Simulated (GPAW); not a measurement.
# Bands by layer and vacuum level of monolayer T-PtSe2, part 3 of 5

Aim: the bands that angle-resolved photoemission would see on monolayer T-PtSe2, and the vacuum level. Spin–orbit coupling is left out of the bands unless a step names it.

What experiments report for this system:
- Core-level shift, Se 3d shift between 1H and 1T PtSe2 (magnitude; sign not stated in text): 0.4 eV (in-situ synchrotron XPS; 1T monolayer on Pt(111) annealed at 400 C to the 1H/1T pattern; Mixed 1H/1T film with Se loss on Pt(111); new peaks assigned to 1H by analogy with MoTe2; sign of shift not stated.). “Intrinsically patterned two-dimensional materials for selective adsorption of molecules and nanoclusters”, 2020, arxiv:2004.02433.
- Band energy, valence band maximum of the first layer, energy below the Fermi level: 1.47 eV (scanning tunnelling spectroscopy; MBE-grown first layer on HOPG; 77 K; Relative to the Fermi level, which depends on substrate and doping; not an intrinsic band energy). “Precise Layer-Dependent Electronic Structure of MBE-Grown PtSe2”, 2021, arxiv:2105.03334.
- Band energy, conduction band minimum above the Fermi level, 1 ML: 0.24 eV (scanning tunnelling spectroscopy; MBE-grown monolayer islands on bilayer graphene; relative to Fermi level, set by substrate work function and charge transfer from graphene; average over islands). “Atomic-layer controlled THz Spintronic emission from Epitaxially grown Two dimensional PtSe2/ferromagnet heterostructures”, 2023, arxiv:2305.06895.

GPAW 26.7.0; DFT, PBE, PAW datasets of GPAW, plane waves, scalar-relativistic (the session's first sound run).

So far, gap on the k-mesh (eV): step 3 (relaxing the atoms) 1.61.

## 4. Bands by layer

The main run: bands along the zone's path, the DOS and the planar potential.

run.py reads:

```python
import json
import numpy as np
from ase import Atoms
from ase.parallel import paropen
from gpaw import GPAW, PW, FermiDirac, Mixer, MixerDif, setup_paths

atoms = Atoms(['Se', 'Pt', 'Se'],
              cell=[[3.724, 0.0, 0.0], [-1.862, 3.225079, 0.0], [0.0, 0.0, 17.531]],
              scaled_positions=[[0.333333, 0.666666, 0.575457], [0.0, -0.0, 0.5], [0.666667, 0.333334, 0.424543]],
              pbc=(True, True, True))
params = dict(mode=PW(420),
              xc='PBE',
              kpts={'size': (12, 12, 1), 'gamma': True},
              occupations=FermiDirac(0.02),
              nbands=-8,
              maxiter=200,
              txt='gs.txt',
              mixer=Mixer(0.05, 8, 80))
atoms.calc = calc = GPAW(**params)
atoms.get_potential_energy()
ef = calc.get_fermi_level()
nk, ns = len(calc.get_ibz_k_points()), calc.get_number_of_spins()
out = dict(free=atoms.get_potential_energy(force_consistent=True), ef=ef, nel=calc.get_number_of_electrons(), cell=atoms.cell[:], frac=atoms.get_scaled_positions(wrap=False),
           eig=[[calc.get_eigenvalues(k, s) for k in range(nk)] for s in range(ns)], forces=atoms.get_forces(apply_constraint=False))
out['v'] = calc.get_electrostatic_potential().mean(axis=(0, 1))
out['site_potential'] = calc.get_atomic_electrostatic_potentials()
dos = calc.dos(shift_fermi_level=False)
e = ef + np.arange(-30, 12, 0.05)
out['e'], out['dos'] = e - ef, dos.raw_dos(e, width=0.12)
kpts = [[0.333333, 0.333333, 0.0], [0.316667, 0.316667, 0.0], [0.3, 0.3, 0.0], [0.283333, 0.283333, 0.0], ..., [0.35, 0.3, 0.0]]  # list cut here
bands = calc.fixed_density(kpts=kpts, symmetry='off', txt='bands.txt', convergence={'bands': -2})
out['band_e'] = [[bands.get_eigenvalues(k, s) for k in range(len(kpts))] for s in range(ns)]
bands.write('bands.gpw', mode='all')
with paropen('out.json', 'w') as f:
    json.dump(out, f, default=lambda a: a.tolist())
```

On the command line:

```sh
> OMP_NUM_THREADS=1 mpirun -n 4 gpaw python run.py > run.log
```

Numbers of over 12 decimals in the logs are rounded to 6 here.

The program printed:

```text
__  _  _
 | _ |_)|_||  |
 |__||  | ||/\| - 26.7.0

units:  Angstrom and eV
cores:  4
OpenMP: True

Versions:

Paths:

Git-hashes:

OMP_NUM_THREADS: 1

Environment variables:
  GPAW_CPUPY:          False
  GPAW_DEBUG:          False
  GPAW_MPI_BACKEND:    cgpaw
  GPAW_MPI_OPTIONS:    None
  GPAW_NO_C_EXTENSION: False
  GPAW_NO_GPU_MPI:     False
  GPAW_TRACE:          False
  GPAW_USE_GPUS:       False

Input parameters:
  mode=PW(ecut=420.0),
  kpts=MonkhorstPack(size=(12, 12, 1), gamma=True),
  maxiter=200,
  mixer=Pulay(name='pulay', nmaxold=8, beta=0.05, weight=80, sigma=0.015, g_ss=None),
  nbands=-8,
  occupations=Occupations(name='fermi-dirac', width=0.02, fixmagmom=False),
  xc=XC(name='PBE')

Diagonalizing LCAO Hamiltonian
Converting LCAO to pw mode

        Se

       Pt
            Se

Atoms  # Å, Bohr magnetons
|   | symbol |         x |        y |         z |    initial magnetic moments |
|---|--------|-----------|----------|-----------|-----------------------------|
| 0 |     Se | -0.000000 | 2.150051 | 10.088337 | ( 0.0000,  0.0000,  0.0000) |
| 1 |     Pt |  0.000000 | 0.000000 |  8.765500 | ( 0.0000,  0.0000,  0.0000) |
| 2 |     Se |  1.862000 | 1.075028 |  7.442663 | ( 0.0000,  0.0000,  0.0000) |

Unit cell  # Å
| periodic |         x |        y |         z |   lengths |     angles |
|----------|-----------|----------|-----------|-----------|------------|
|      yes |  3.724000 | 0.000000 |  0.000000 |  3.724000 |  90.000000 |
|      yes | -1.862000 | 3.225079 |  0.000000 |  3.724000 |  90.000000 |
|      yes |  0.000000 | 0.000000 | 17.531000 | 17.531000 | 119.999997 |

Number of symmetries: 4
Symmetry operations  # r_c * U_cc + t_c -> r_c
|   | kind |            matrix            |
|---|------|------------------------------|
| 0 |  E   |  1, 0, 0,  0, 1, 0,  0, 0, 1 |
| 1 |  C2  |  1, 0, 0, -1,-1, 0,  0, 0,-1 |
| 2 |  σ   | -1, 0, 0,  1, 1, 0,  0, 0, 1 |
| 3 |  i   | -1, 0, 0,  0,-1, 0,  0, 0,-1 |

BZ-sampling:
  Number of BZ points: 144
  Number of IBZ points: 43

  Monkhorst-Pack size: [12, 12, 1]
  Monkhorst-Pack shift: [0.041667, 0.041667, 0.0]

K-points  # in reciprocal-cell coordinates
|     |                                coordinates |     weight |
|-----|--------------------------------------------|------------|
|   0 | ( -0.00000000,  -0.00000000,   0.00000000) | 0.00694444 |
|   1 | ( -0.00000000,   0.08333333,   0.00000000) | 0.01388889 |
|   2 | ( -0.00000000,   0.16666667,   0.00000000) | 0.01388889 |
|   3 | ( -0.00000000,   0.25000000,   0.00000000) | 0.01388889 |
|   4 | ( -0.00000000,   0.33333333,   0.00000000) | 0.01388889 |
|   5 | ( -0.00000000,   0.41666667,   0.00000000) | 0.01388889 |
|   6 | ( -0.00000000,   0.50000000,   0.00000000) | 0.00694444 |
|   7 | (  0.08333333,  -0.00000000,   0.00000000) | 0.02777778 |
|   8 | (  0.08333333,   0.08333333,   0.00000000) | 0.02777778 |
|   9 | (  0.08333333,   0.16666667,   0.00000000) | 0.02777778 |
| ... |                                            |            |
|  42 | (  0.50000000,   0.50000000,   0.00000000) | 0.01388889 |

Plane wave coefficients: 4130
Cutoff: 420.0 eV

Spin-components: 1 (collinear spins)
Bands:           22
Projectors:      16
Spin-degeneracy: 2
Datatype:        complex128

  Storage: CPU
  Wave functions: 62_466_272 bytes (15_616_568 per core)
  Projectors: 65_305_648 bytes (16_326_412 per core)

Parallelization:
  kpt:    4
  domain: 1
  band:   1

Density:
  Valence electrons: 28.0
  Components: 1
  Grid points: [18 18 84]
  Charge: 0.0  # |e|

Potential:
  Grid points: [18 18 84]

species:
  Se:
    name:    Selenium
    Z:       34.0
    valence: 6
    core:    28
    charge:  0.0  # [|e|]
    file:    Se.PBE.gz
    compensation charges:
      type: gauss
      rc: 0.27  # [Å]
      lmax: 2
    cutoffs:
      filter: 1.77  # [Å]
      core: 2.67  # [Å]
    projectors
    | kind |    occ | energy [eV] | rcut [Å] |
    |------|--------|-------------|----------|
    |   4s |  2.000 |     -17.277 |    0.847 |
    |   4p |  4.000 |      -6.512 |    1.005 |
    |    s |        |       9.935 |    0.847 |
    |    p |        |      20.699 |    1.005 |
    |    d |        |       0.000 |    0.847 |

    Using partial waves for Se as LCAO basis

  Pt:
    name:    Platinum
    Z:       78.0
    valence: 16
    core:    62
    charge:  0.0  # [|e|]
    file:    Pt.PBE.gz
    compensation charges:
      type: gauss
      rc: 0.41  # [Å]
      lmax: 2
    cutoffs:
      filter: 2.26  # [Å]
      core: 2.26  # [Å]
    projectors
    | kind |    occ | energy [eV] | rcut [Å] |
    |------|--------|-------------|----------|
    |   6s |  1.000 |      -5.628 |    1.307 |
    |   5p |  6.000 |     -56.051 |    1.371 |
    |   6p |  0.000 |      -0.845 |    1.371 |
    |   5d |  9.000 |      -6.153 |    1.307 |
    |    s |        |      21.583 |    1.307 |
    |    d |        |      21.058 |    1.307 |

    Using partial waves for Pt as LCAO basis

Reference energy: -632582.427029  # eV

eigensolver:
  PPCG
  Converge bands: occupied
  niter=2

density mixing:
  Pulay-Mixer
  Linear mixing parameters: 0.05
  Old densities: 8
  Fourier metric: weight=80, sigma=0.015

occupation numbers:
  Fermi-Dirac:
    width: 0.0200  # eV

poisson solver:
  ecut: 3360.0  # eV

xc functional:
  name: PBE with 2 nearest neighbor stencil

Initialization done in: 1.141 s

convergence criteria:
- Maximum [total energy] change in last 3 cyles: 0.0005 eV / valence electron
- Maximum integral of absolute [dens]ity change: 0.0001 electrons / valence electron
- Maximum integral of absolute [eigenst]ate change: 4e-08 eV^2 / valence electron
maximum number of iterations: 200

SCF iterations
|iter     |     time |      energy | eigst |  dens |
|---------|----------|-------------|-------|-------|
|iter:   1|       0s |  -15.492642 | +0.12 |       |
|iter:   2|       2s |  -15.135405 | -1.58 | -1.11 |
|iter:   3|       4s |  -14.630595 | -1.25 | -1.18 |
|iter:   4|       5s |  -14.562273 | -2.50 | -1.43 |
|iter:   5|       7s |  -14.547141 | -3.10 | -1.65 |
|iter:   6|       9s |  -14.538016 | -2.96 | -1.92 |
|iter:   7|      11s |  -14.537661c| -3.84 | -2.59 |
|iter:   8|      12s |  -14.537821c| -4.14 | -2.76 |
|iter:   9|      14s |  -14.537780c| -4.70 | -3.20 |
|iter:  10|      16s |  -14.537790c| -5.24 | -3.51 |
|iter:  11|      17s |  -14.537793c| -5.61 | -3.81 |
|iter:  12|      19s |  -14.537794c| -6.31 | -4.39c|
|iter:  13|      21s |  -14.537794c| -6.42 | -4.50c|
|iter:  14|      22s |  -14.537794c| -7.19 | -5.16c|
|iter:  15|      24s |  -14.537794c| -7.44c| -5.25c|

Converged in 15 steps
SCF loop duration: 25.687 s (1.712 s/step)
Energy contributions relative to reference atoms: (reference = -632582.427029)

Energy contributions:
  Kinetic:           0.946442
  Coulomb:          -3.824418
  Zero:             -0.588574
  External:          0.000000
  Xc:              -11.071244
  Entropy:          -0.000000
  Spinorbit:         0.000000
  ----------------------------
  Free energy:     -14.537794
  Extrapolated:    -14.537794

dipole moment: (-6.414837, -11.110825, 0.000132)  # |e|*Ang

Fermi level: -1.262
Eigenvalues  # (at kpt = [-0.000, -0.000, 0.000])
| band index |      eig [eV] | occ [0-2] |
|------------|---------------|-----------|
|          0 |       -54.708 |     2.000 |
|        ... |               |           |
|          6 |        -6.963 |     2.000 |
|          7 |        -6.963 |     2.000 |
|          8 |        -4.783 |     2.000 |
|          9 |        -4.783 |     2.000 |
|         10 |        -3.209 |     2.000 |
|         11 |        -2.580 |     2.000 |
|         12 |        -1.941 |     2.000 |
|         13 |        -1.941 |     2.000 |
|         14 |         0.970 |     0.000 |
|         15 |         0.970 |     0.000 |
|         16 |         2.564 |     0.000 |
|         17 |         3.352 |     0.000 |
|         18 |         3.695 |     0.000 |
|         19 |         3.742 |     0.000 |
|         20 |         5.091 |     0.000 |
|         21 |         5.704 |     0.000 |

Gap: 1.350 eV
Transition (v -> c):
  (s=0, k=1, n=13, [-0.00, 0.08, 0.00]) -> (s=0, k=21, n=14, [0.25, -0.00, 0.00])
Direct/indirect transitions are different
Direct gap: 1.625 eV
Transition at: (s=0, k=20, n=13, [0.25, -0.08, 0.00])

Forces  # eV/Ang
|       x |        y |        z |
|---------|----------|----------|
| 0.00000 |  0.00000 |  0.00409 |  # Se   0
| 0.00000 |  0.00000 |  0.00000 |  # Pt   1
| 0.00000 | -0.00000 | -0.00409 |  # Se   2

Force computation time: 0.110  # s
```

It took 64 s on 4 MPI ranks of Arm Neoverse V1, shared host; 4.3 min of CPU time.

Numbers from this step:

| Quantity | Value |
| --- | --- |
| Fermi energy | -1.262 eV |
| gap on the k-mesh | 1.350 eV |
| ionisation potential, upper face | 5.677 eV |
| upper vacuum level less the lowest empty level (Kohn–Sham affinity) | 4.346 eV |
| ionisation potential, lower face | 5.677 eV |
| gap on the path | 1.331 eV |

A(k,E), total over k along the path and E. Zero: valence-band maximum.

Ten even steps from '0' (0.0 eV⁻¹) to '9' (4.9 eV⁻¹), each cell a mean:
```
000000000231013200033322220000
000000000002320000000001000000
000000000000000000000000000000
000000000000100000000000000000
000000000245555332233233300000
133333123320001100002333355321
543333542100000132331000001235
000000000000000001000000000000
000000000000000000000000000000
000133349877777886300000000000
222201641133433113764100000231
533345100013331000033442466445
001330002320002220002356300000
665333332000000012323587966666
000000001666766533233200031000
666555665100000132001222236776
000232100000000001332234433200
555554665210000256665433232455
542345435899999854331000000135
001000000000000000002320122310
000000000000000000000013200000
000000000000000000000000000000
```
Columns: k along the path (Å⁻¹) from 0 to 2.66; rows upwards: E (eV) from -7.02 to 5.15.

A(k,E), top over k along the path and E. Zero: valence-band maximum.

Ten even steps from '0' (0.00 eV⁻¹) to '9' (0.62 eV⁻¹), each cell a mean:
```
000000000673137600044422330000
000000000005761000000011000000
000000000000000000000000000000
000000000000100000000000000000
000000000134443221122223300000
133333122210001100003433466331
643433532000000123441000001346
000000000000000001000000000000
000000000000000000000000000000
000133359854444796400000000000
122201541155655212655100000221
433344000003331000032353566445
001220001210001210002223200000
221001111000000001112332211222
000000000000000000000000011000
665432111000000000001221124666
000111000000000000221123322100
111222333200000133322100000111
110112112344544322110000000001
000000000000000000000100000000
000000000000000000000001000000
000000000000000000000000000000
```
Columns: k along the path (Å⁻¹) from 0 to 2.66; rows upwards: E (eV) from -7.02 to 5.15.

A(k,E), middle over k along the path and E. Zero: valence-band maximum.

Ten even steps from '0' (0.00 eV⁻¹) to '9' (2.54 eV⁻¹), each cell a mean:
```
000000000000000000012111110000
000000000000000000000000000000
000000000000000000000000000000
000000000000000000000000000000
000000000011111000000001000000
011111001000000000001211122110
211111211000000011110000000112
000000000000000000000000000000
000000000000000000000000000000
000011123321112332100000000000
121101320011111001332000000221
422222000000110000022221234234
000210000100000100001235200000
344444321000000001222587976443
000000001567986533334200011000
655332344100000121001111113566
000121100000000001221123322100
333343555210000255544322221233
321223335799999854331000000013
000000000000000000001210011100
000000000000000000000002100000
000000000000000000000000000000
```
Columns: k along the path (Å⁻¹) from 0 to 2.66; rows upwards: E (eV) from -7.02 to 5.15.

Peaks of A(k,E) at the labelled points: for each region the eleven nearest the zero at most, each over 6 % of that point's highest, and the highest may be left out; weight and spread sum the levels within three half widths or 0.3 eV, so near peaks share levels. Peaks of the spectral function, the first 40 of 73 rows:

| point | weight on | E (eV) | A (1/eV) | weight near the peak | rms spread of levels (eV) |
| --- | --- | --- | --- | --- | --- |
| K | total | -5.18 | 6.617 | 1 | 0 |
| K | total | -4.82 | 12.52 | 2 | 0 |
| K | total | -3.42 | 12.68 | 2 | 0 |
| K | total | -2.52 | 6.417 | 2 | 0.131 |
| K | total | -2.24 | 6.453 | 2 | 0.131 |
| K | total | -0.98 | 12.68 | 2 | 0 |
| K | total | 1.76 | 12.32 | 2 | 0 |
| K | top | -5.18 | 0.248 | 0.037 | 0 |
| K | top | -4.82 | 0.452 | 0.072 | 0 |
| K | top | -3.42 | 1.619 | 0.256 | 0 |
| K | top | -2.24 | 0.53 | 0.091 | 0.069 |
| K | top | -0.98 | 1.479 | 0.233 | 0 |
| K | top | 1.76 | 1.818 | 0.295 | 0 |
| K | middle | -5.18 | 1.951 | 0.293 | 0 |
| K | middle | -4.82 | 4.106 | 0.656 | 0 |
| K | middle | -3.42 | 6.245 | 0.987 | 0 |
| K | middle | -2.52 | 3.766 | 0.683 | 0.083 |
| K | middle | -2.26 | 0.639 | 0.683 | 0.083 |
| K | middle | -0.98 | 5.519 | 0.871 | 0 |
| K | middle | 1.76 | 2.932 | 0.476 | 0 |
| Γ | total | -5.02 | 16.43 | 3 | 0.02 |
| Γ | total | -2.84 | 12.75 | 2 | 0 |
| Γ | total | -1.26 | 6.336 | 1 | 0 |
| Γ | total | -0.64 | 6.488 | 1 | 0 |
| Γ | total | 0 | 12.79 | 2 | 0 |
| Γ | total | 2.92 | 12.45 | 2 | 0 |
| Γ | total | 4.5 | 6.345 | 1 | 0 |
| Γ | top | -5.06 | 1.032 | 0.173 | 0.015 |
| Γ | top | -1.26 | 0.883 | 0.139 | 0 |
| Γ | top | -0.64 | 1.441 | 0.225 | 0 |
| Γ | top | 0 | 0.814 | 0.126 | 0 |
| Γ | top | 2.92 | 1.195 | 0.192 | 0 |
| Γ | top | 4.5 | 1.806 | 0.286 | 0 |
| Γ | middle | -5.02 | 8.549 | 1.527 | 0.019 |
| Γ | middle | -2.84 | 7.844 | 1.231 | 0 |
| Γ | middle | -1.26 | 1.033 | 0.162 | 0 |
| Γ | middle | -0.64 | 1.684 | 0.261 | 0 |
| Γ | middle | 0 | 1.491 | 0.232 | 0 |
| Γ | middle | 2.92 | 1.597 | 0.256 | 0 |
| Γ | middle | 4.5 | 0.762 | 0.12 | 0 |

From the valence-band maximum. The planar mean, electrostatic potential by z:

| z (Å) | planar mean, electrostatic potential (eV) |
| --- | --- |
| 0 | 5.68 |
| 1 | 5.68 |
| 2 | 5.68 |
| 3 | 5.68 |
| 4 | 5.67 |
| 5 | 5.64 |
| 6 | 5.04 |
| 7 | -4.98 |
| 8 | -7.15 |
| 9 | -12.0 |
| 10 | -14.8 |
| 11 | 2.70 |
| 12 | 5.51 |
| 13 | 5.67 |
| 14 | 5.68 |
| 15 | 5.68 |
| 16 | 5.68 |
| 17 | 5.68 |

The DOS has structure finer than the step of the table below, so its rows give means over 0.5 eV, whole bins alone (the curve runs from -15.2 to 6.73 eV). Peaks (eV: height): -12.27: 9.14, -4.77: 7.56, -3.57: 6.41, -2.17: 7.88, -0.27: 4.52, 1.63: 3.71, 2.23: 4.92.

DOS against E, zero at the valence-band maximum; means over each step:

E (eV), DOS (states/eV/cell) and a bar:
```
    -14.5       0.00 
    -14.0       0.29 ##
    -13.5       0.79 #####
    -13.0       1.15 ########
    -12.5       4.10 ###########################
    -12.0       1.68 ###########
    -11.5       0.00 
    -11.0       0.00 
    -10.5       0.00 
    -10.0       0.00 
     -9.5       0.00 
     -9.0       0.00 
     -8.5       0.00 
     -8.0       0.00 
     -7.5       0.00 
     -7.0       0.00 
     -6.5       0.00 
     -6.0       0.62 ####
     -5.5       1.49 ##########
     -5.0       4.50 ##############################
     -4.5       4.23 ############################
     -4.0       2.17 ##############
     -3.5       4.31 #############################
     -3.0       2.24 ###############
     -2.5       2.37 ################
     -2.0       3.72 #########################
     -1.5       2.34 ################
     -1.0       2.73 ##################
     -0.5       3.25 ######################
      0.0       2.03 ##############
      0.5       0.00 
      1.0       0.03 
      1.5       2.22 ###############
      2.0       3.00 ####################
      2.5       2.53 #################
      3.0       0.22 #
      3.5       0.00 
      4.0       0.00 
      4.5       0.25 ##
      5.0       1.21 ########
      5.5       1.95 #############
      6.0       2.57 #################
```

Electrostatic potential energy averaged over the atom's compensation charge by atom:

| atom | electrostatic potential energy averaged over the atom's compensation charge (eV) |
| --- | --- |
| Se1 | -184 |
| Pt2 | -94 |
| Se3 | -184 |

States with weight above 0.08 nearest the zero at K of the zone, within the window kept, -6.0 to 5.2 eV (levels that the program groups as degenerate share a row):

| E (eV) | weight, total | weight, top | weight, middle |
| --- | --- | --- | --- |
| -5.18 | 1.00 | 0.04 | 0.29 |
| -4.83 | 2.00 | 0.07 | 0.66 |
| -3.43 | 2.00 | 0.26 | 0.99 |
| -2.51 | 1.00 | 0.01 | 0.61 |
| -2.25 | 1.00 | 0.08 | 0.08 |
| -0.99 | 2.00 | 0.23 | 0.87 |
| 1.75 | 2.00 | 0.29 | 0.48 |

States with weight above 0.08 nearest the zero at Γ of the zone, within the window kept, -6.0 to 5.2 eV (levels that the program groups as degenerate share a row):

| E (eV) | weight, total | weight, top | weight, middle |
| --- | --- | --- | --- |
| -5.07 | 1.00 | 0.15 | 0.44 |
| -5.02 | 2.00 | 0.03 | 1.09 |
| -2.84 | 2.00 | 0.01 | 1.23 |
| -1.27 | 1.00 | 0.14 | 0.16 |
| -0.64 | 1.00 | 0.23 | 0.26 |
| 0.00 | 2.00 | 0.13 | 0.23 |
| 2.91 | 2.00 | 0.19 | 0.26 |
| 4.50 | 1.00 | 0.29 | 0.12 |

States with weight above 0.08 nearest the zero at M of the zone, within the window kept, -6.0 to 5.2 eV (levels that the program groups as degenerate share a row):

| E (eV) | weight, total | weight, top | weight, middle |
| --- | --- | --- | --- |
| -4.60 | 1.00 | 0.02 | 0.38 |
| -3.92 | 1.00 | 0.10 | 0.39 |
| -3.75 | 1.00 | 0.10 | 0.20 |
| -2.31 | 1.00 | 0.07 | 0.42 |
| -2.30 | 1.00 | 0.00 | 0.83 |
| -1.94 | 1.00 | 0.06 | 0.61 |
| -1.78 | 1.00 | 0.05 | 0.22 |
| -1.43 | 1.00 | 0.19 | 0.24 |
| 2.35 | 1.00 | 0.16 | 0.30 |
| 2.65 | 1.00 | 0.11 | 0.12 |

The largest force component on a free atom is 0.004 eV/Å, so the atoms are at rest for these settings too.

[end of part 3 of 5]

[Logs are printed without paths, hosts, clocks, repeated set-up lines and the standing remarks that a program may print on its own settings, such as how far it seeks lower states.]

[Hosts, paths, dates, database ids (printed as entryN), source tags and the programs' standing remarks are cut or masked in the printed files.]

[Maps of the electrostatic potential energy from the unnamed code leave out the sawtooth potential of an applied field or a dipole correction, so their vacuum need not be flat; work functions include it.]
